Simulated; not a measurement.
# Charge state 0 of Li_i (4-fold void) in Li5SbO5 (C2/m), part 2 of 2

Wanted: the geometry of Li_i (4-fold void) at charge 0 in Li5SbO5 (C2/m), and the states that it brings. We take a cell of 88 host atoms with 1 Li put in.

Plane-wave PAW DFT, PBEsol; relaxation and single points of a defect supercell.

So far: The starting structure; Relaxing the atoms, PBEsol.

## Step 2: Relaxing the atoms, PBEsol (continued)

Level of this step: plane-wave PAW DFT, PBEsol; relaxation of all atoms of a defect supercell.

The steps of the relaxation:

| step | energy less that of the first step (eV) | largest force component (eV/Å) |
| --- | --- | --- |
| 1 | 0.0000 | 3.5626 |
| 2 | -1.7020 | 1.2372 |
| 3 | -2.3324 | 0.3984 |
| 4 | -2.5620 | 0.1729 |
| 5 | -2.6849 | 0.2328 |
| 6 | -2.7050 | 0.1509 |
| 7 | -2.7327 | 0.0945 |
| 8 | -2.7248 | 0.1671 |
| 9 | -2.7199 | 0.2438 |
| 10 | -2.7412 | 0.0228 |
| 11 | -2.7463 | 0.0219 |
| 12 | -2.7463 | 0.0240 |
| 13 | -2.7468 | 0.0175 |
| 14 | -2.7468 | 0.0175 |

Relaxation steps 8, 9 were tried and not accepted.

The atoms that moved most (Å, from the sites as typed, ahead of the random displacement, the mean shift of all atoms taken out):

| atom | dx | dy | dz | length |
| --- | --- | --- | --- | --- |
| Li89 | -0.363 | 0.094 | 0.637 | 0.739 |
| O85 | 0.075 | 0.025 | -0.468 | 0.475 |
| O31 | 0.110 | 0.399 | -0.050 | 0.416 |
| Li1 | -0.370 | 0.029 | -0.154 | 0.402 |
| O19 | -0.020 | 0.006 | 0.309 | 0.309 |
| O29 | -0.015 | -0.276 | -0.097 | 0.293 |
| Li3 | 0.262 | -0.037 | 0.043 | 0.268 |
| O53 | -0.002 | -0.262 | -0.047 | 0.267 |

The largest force component ends at 0.0175 eV/Å, within the tolerance of 0.02 eV/Å. The energy fell by 2.75 eV, counted from the randomly displaced start.

Neighbours of Li89 at the end:

| atom | distance (Å) |
| --- | --- |
| O19 | 1.961 |
| O31 | 2.036 |
| O53 | 2.056 |
| Li1 | 2.088 |
| O29 | 2.261 |
| Li3 | 2.266 |
| Li24 | 2.473 |
| O51 | 2.534 |
| Li46 | 2.569 |
| Sb39 | 2.591 |

## Step 3: Levels and charges at this geometry

The relaxed structure is kept and the sampling changed to a 2×2×2 shifted mesh. This run also reports how far each state near the gap is spread, and the spin density at the nuclei.

The sampling is now a 2×2×2 shifted mesh.

Input file q0_M1.point/input.yaml:

```yaml
crystal:
  checkpoint: "../q0_M1.relax.run"
  host: checkpoint
basis:
  ecutwfc: 420
  xc_grid: 2
hamiltonian:
  xc: pbesol
kpoints:
  mp_grid: { grid: [2, 2, 2], shift: [0.5, 0.5, 0.5] }
magnetization:
  spin_polarized: true
  initial_magnetization: 1
  spin_locking: { lock_magnetization: hard }
scf:
  occupations: { method: fermi_dirac, width: 0.01 }
  max_iter: 100
output:
  forces: true
  eigenvalues: true
  charged_corrections:
    epsilon: [3.28, 3.42, 3.24]
    static_epsilon: [[14.06, 0.0, 0.71], [0.0, 11.71, 0.0], [0.71, 0.0, 10.3]]
    defect_position: [0.242796, 0.242796, 0.293623]
  eigenstates: { localisation: true }
  populations: true
  efg: {}
checkpoint:
  read: "../q0_M1.relax.run"
  write: "../q0_M1.point.run"
  compress: false
  write_wavefunctions: false
  write_every: 100000
```

On the command line:

```sh
> dft run input.yaml --threads 4 --pin off --max-ram 7536MiB --backend cpu --events-out ev --progress --plain --runs-dir out
```

Numbers of over 12 decimals in the logs are rounded to 6 here.

Output:

```text
[...]
crystal.checkpoint: the structure is that of <dir>, a `relax` run, at its step 14: its result, under pbesol at a charge of 0 e; 89 atoms read, 0 with a starting moment; crystal.structure_sha256 for this input is
Sb: output.efg is read without spin–orbit coupling, which moves field gradients at and beside such atoms by some per cent and up to a factor of two; PAW files take it under magnetization.noncollinear and magnetization.spin_orbit
[...]
Crystal: 89 atoms, lattice volume = 855.080 Å³
Basis set: ecut = 420 eV, 16739 PW (Γ), exchange–correlation on 144×144×160 points (8 copies of the dense FFT grid, shifted against one another)
Bands: 331, of which v1, the nominal top of the filled ones, is band 242 counted from 1 (241 counted from 0)
Symmetry: 1 space group operations
[...]
k-points: 4 of 8 (time reversal used)
[...]
Starting moments: Σ|m| = 1 μB on 89 of 89 sites; this step starts from the density that it was given
[...]
SCF iter  14: F=-82086.514906 eV  HF=-82086.514906 eV  |F-HF|=7.02e-8  |Δ(HF+E_count)|=   2.90e-8  Δρ=1.17e-6 (↑1.16e-6 ↓1.17e-6)  dr2=9.75e-8  dr2_m=7.70e-11  M=1.000 μB ∫|m|=1.074 μB  ethr=2.07e-11  ⟨swp⟩=14.5  Hψ=13775  notcnv=0
SCF 1 converged in 14 iterations: F = -82086.514906 eV  dr2 = 9.75e-8
[...]
SCF converged after 14 iterations
Stability checked in part: among states of this total moment the steps that led to this state did not find it unstable. No probe was made; neither looks for a lower state of another moment (fixed_total_moment; see scf.lower_state_search)
Magnetization: 1.0000 μB (242.0000 up, 241.0000 down)
Absolute magnetization: 1.0484 μB (∫|ρ↑−ρ↓|, with the PAW one-centre terms)
[...]
Per-site moments (μB) at R_I (Å): [(0.00116267, 0.728130), (0.000179626, 0.791079), (0.000815689, 0.778323), [... 86 left out ...]
Free energy (F): -82086.514906 eV
[...]
Internal energy: -82086.509449 eV  (E = F + TS)
E sigma→0 (E₀):  -82086.512178 eV
Entropy (-TS):   -0.005457 eV (-0.061 meV/atom)
Fermi energy:    8.517742 (↑ 8.790756, ↓ 6.632496) eV
[...]
--- Forces (eV/Å), atoms counted from 1 ---
  atom   1  Li    -0.01944389     0.03353688     0.00820053
  atom   2  Li    -0.00562293     0.00317253    -0.00578920
  atom   3  Li     0.01591503     0.03147378     0.01332538
  atom   4  Li     0.00094603     0.00767576    -0.02529180
  [... 19 atoms left out ...]
  atom  24  Li    -0.00016495     0.02124472     0.00346522
  [... 4 atoms left out ...]
  atom  29  O      0.09991209    -0.06882611    -0.03904629
  [... 1 atom left out ...]
  atom  31  O      0.09839660    -0.01551141     0.25934963
  [... 14 atoms left out ...]
  atom  46  Li     0.00734752    -0.03768066    -0.02630743
  [... 4 atoms left out ...]
  atom  51  O     -0.18461395     0.01981879     0.15740174
  [... 1 atom left out ...]
  atom  53  O     -0.03317735    -0.05938705    -0.07164068
  [... 35 atoms left out ...]
  atom  89  Li    -0.02960723     0.05242793     0.00926175
  max |Σ_I F_I| component: 7.01e-5 eV/Å
--- PAW observables at the nuclei: V_zz in 10²¹ V/m², potentials from the cell's mean, atoms counted from 1 ---
  atom   1  Li V_zz =    +0.217291   η = 0.2256   by run symmetry: allowed
            electrostatic potential = -170.373315 V   contact ρ = 93.354896 e/Å³   contact ρ_s (e/Å³): all electrons +0.020833, valence +0.020684
  [... 2 lines on atoms farther from the defect left out ...]
  atom   3  Li V_zz =    +0.240856   η = 0.6921   by run symmetry: allowed
[...]
atom   4  Li V_zz =    +0.116567   η = 0.1894   by run symmetry: allowed
[...]
atom  24  Li V_zz =    +0.483876   η = 0.5122   by run symmetry: allowed
[...]
atom  29  O  V_zz =    +5.436754   η = 0.7393   by run symmetry: allowed
[...]
atom  31  O  V_zz =    +6.643731   η = 0.4395   by run symmetry: allowed
[...]
atom  46  Li V_zz =    +0.473234   η = 0.3502   by run symmetry: allowed
[...]
atom  51  O  V_zz =    +6.235471   η = 0.4309   by run symmetry: allowed
[...]
atom  53  O  V_zz =    +5.662442   η = 0.4537   by run symmetry: allowed
[...]
atom  89  Li V_zz =    -0.193735   η = 0.6069   by run symmetry: allowed
[...]
--- Band table (eV; the first three rows and the last of 8) ---
[...]
[... further k-points left out ...]
--- Löwdin populations: 89 sites ---
  site symbol       q [e]    m [muB]
     0     Li      2.2737     0.0038
     1     Li      2.2447     0.0029
     2     Li      2.2809     0.0032
     3     Li      2.2675     0.0024
  [... 19 atoms left out ...]
    23     Li      2.2635     0.0105
  [... 4 atoms left out ...]
    28      O      7.0905     0.0625
  [... 1 atom left out ...]
    30      O      7.0714     0.0323
  [... 14 atoms left out ...]
    45     Li      2.2584     0.0069
  [... 4 atoms left out ...]
    50      O      7.0924     0.0295
  [... 1 atom left out ...]
    52      O      7.0892     0.0594
  [... 35 atoms left out ...]
    88     Li      2.2595     0.0087
  spilling = 0.009597 (of n_electrons = 483.000000)
```

Run time: 6 min. Hardware: 4 threads of Arm Neoverse V1, shared host; peak memory 5.7 GiB; 22 min of CPU time.

Under PBEsol at a 2×2×2 shifted mesh the largest force component on this structure is 0.44 eV/Å, so it isn't at rest in these settings.

From eigenstates.tsv, first k-point; energies on the run's zero. The participation number counts the atoms that a state is spread over, of 89; bands count from 0.

| spin | band | energy (eV) | occupation | participation | largest share on | share |
| --- | --- | --- | --- | --- | --- | --- |
| down | 235 | 4.891 | 1.00 | 12.2 | O41 | 0.14 |
| down | 236 | 4.912 | 1.00 | 32.1 | O30 | 0.06 |
| down | 237 | 4.924 | 1.00 | 21.1 | O74 | 0.09 |
| down | 238 | 4.935 | 1.00 | 13.0 | O8 | 0.13 |
| down | 239 | 4.955 | 1.00 | 14.5 | O30 | 0.15 |
| down | 240 | 4.998 | 1.00 | 18.4 | O53 | 0.12 |
| down | 241 | 8.430 | 0.00 | 28.8 | Sb39 | 0.09 |
| down | 242 | 8.860 | 0.00 | 49.4 | Sb72 | 0.06 |
| down | 243 | 8.994 | 0.00 | 29.9 | Sb83 | 0.08 |
| down | 244 | 9.264 | 0.00 | 32.3 | Sb72 | 0.08 |
| down | 245 | 9.967 | 0.00 | 17.1 | Li46 | 0.13 |
| up | 236 | 4.900 | 1.00 | 32.7 | O30 | 0.06 |
| up | 237 | 4.916 | 1.00 | 19.3 | O74 | 0.09 |
| up | 238 | 4.928 | 1.00 | 12.6 | O8 | 0.14 |
| up | 239 | 4.948 | 1.00 | 14.4 | O30 | 0.14 |
| up | 240 | 4.972 | 1.00 | 20.8 | O53 | 0.10 |
| up | 241 | 8.294 | 1.00 | 22.2 | Sb39 | 0.12 |
| up | 242 | 8.809 | 0.14 | 52.1 | Sb72 | 0.05 |
| up | 243 | 8.969 | 0.00 | 30.2 | Sb83 | 0.08 |
| up | 244 | 9.241 | 0.00 | 31.1 | Sb72 | 0.08 |
| up | 245 | 9.873 | 0.00 | 16.0 | Li46 | 0.14 |
| up | 246 | 10.012 | 0.00 | 29.4 | Li2 | 0.09 |

Löwdin populations of the atoms near the centre, and their excess over far atoms of the same element, which can also hold differences between inequivalent host sites (the log counts sites from 0):

| atom | distance from the centre (Å) | electrons | excess |
| --- | --- | --- | --- |
| Li89 | 0.73 | 2.260 | -0.002 |
| Li46 | 2.18 | 2.258 | -0.003 |
| O31 | 2.22 | 7.071 | 0.024 |
| Li24 | 2.25 | 2.263 | 0.002 |
| Li3 | 2.30 | 2.281 | 0.020 |
| O29 | 2.38 | 7.090 | 0.043 |
| O53 | 2.40 | 7.089 | 0.042 |
| Li1 | 2.42 | 2.274 | 0.013 |

The largest moments in the atoms' spheres: Sb39 0.07, O66 0.06, O43 0.06, O29 0.06, O53 0.05, O85 0.03 μB.

Contact couplings A = (2/3) μ0 ge μB gN μN ρs / (2S h), for each element's most abundant magnetic isotope:

| atom | isotope | distance from the centre (Å) | contact spin density (e/Å³) | A (MHz) |
| --- | --- | --- | --- | --- |
| Sb39 | 121Sb | 3.15 | 50.1 | 7989.2 |
| Sb61 | 121Sb | 3.10 | 19.1 | 3040.6 |
| Sb83 | 121Sb | 4.82 | 4.75 | 757.8 |
| Sb28 | 121Sb | 4.01 | 4.06 | 648.4 |
| Sb17 | 121Sb | 5.95 | 3.92 | 626.1 |
| Sb50 | 121Sb | 4.01 | 3.31 | 528.0 |
| Sb72 | 121Sb | 6.28 | 2.64 | 421.5 |
| Sb6 | 121Sb | 4.85 | 2.34 | 373.0 |
| O85 | 17O | 4.42 | 2.06 | -184.9 |
| O29 | 17O | 2.38 | 0.709 | -63.7 |

From the caveats of place-levels on the PBEsol run of this state at a 2×2×2 shifted mesh, each cut to its opening words:

- charge 0 (1 μB): a band-filling correction moves a carrier to the host's band edge, which changes its energy by -0.133 eV
- charge 0 (1 μB): its alignment with the host at atomic sites is doubtful: the mean over the far sites moves by -0.0742 eV from their farther parts to their nearer, more than [...]
- charge 0 (1 μB): the far atoms show a dipole or second moment of the defect's charge, for which the correction takes or leaves out 0.18 eV: further moments aren't read, and the [...]
- charge 0 (1 μB): its displacements don't fall off away from the defect: farther atoms stand 0.043 Å off the host's places
- charge 0 (1 μB): its moments are held at its close (magnetization.spin_locking), by a field of 0.268 eV a Bohr magneton, and its energy and levels are of the state that this [...]

## Step 4: What came out

```
charge                                                                 : 0
total moment                                                           : 1.00 μB, locked in the input
energy gained in the first finished relaxation of this state as set up : 2.75 eV, from the start as set up
largest displacement from the places given at the start                : 0.74 Å
neighbours of Li89                                                     : O 1.96, O 2.04, O 2.06, Li 2.09, O 2.26, Li 2.27 Å
states at the filling edge                                             : filled in part
largest moment in an atom's sphere                                     : 0.07 μB on Sb39
```

**Reading.** At charge 0 the cell relaxes by 2.75 eV from its start (a figure that depends in part on that start) in its first finished relaxation; after the last one (PBEsol) atoms stand up to 0.74 Å from the places given at the start. place-levels (PBEsol) holds charge 0 at 1 μB, and puts (+1/0) at 3.29 eV (with band filling) (no change of the lowest state) and (0/−1) at 2.89 eV (with band filling) (no change of the lowest state) above the valence top, with a gap of 3.13 eV. The energy fell by 2.747 eV from the randomly displaced start; against the sites as typed, Li89 ends farthest off, by 0.74 Å, once the mean shift is taken out. Li89 ends 0.73 Å from where it was put, so the defect's name tells the start alone. Under PBEsol at a 2×2×2 shifted mesh, some levels at the filling edge are filled in part, under a smearing of 0.01 eV. Under PBEsol at a 2×2×2 shifted mesh, the place-levels run that reads this state adds a band-filling term of -0.13 eV, which it does where it finds carriers beyond a band edge of the host. Under PBEsol the spin or a carrier reads as spread out; as far as it is, those hyperfine couplings shrink as the cell grows and aren't those of a centre alone. What this leaves open: the images are only 8.1 Å apart; PBEsol makes the gap too small and tends to spread out bound carriers; spin–orbit coupling, which can matter with heavy atoms, is left out; force components of up to 0.44 eV/Å remain in a run at the final settings.

[Logs are printed without paths, hosts, clocks, repeated set-up lines and the standing remarks that a program may print on its own settings, such as how far it seeks lower states.]

[Hosts, paths, dates, database ids (printed as entryN), source tags and the programs' standing remarks are cut or masked in the printed files.]

[A defect's name tells the site on which it was built; relaxed atoms can leave that site.]

[For some hosts the program warned that the k-mesh of the response run may be too coarse for force constants and the static dielectric constant; such warnings are not shown here.]
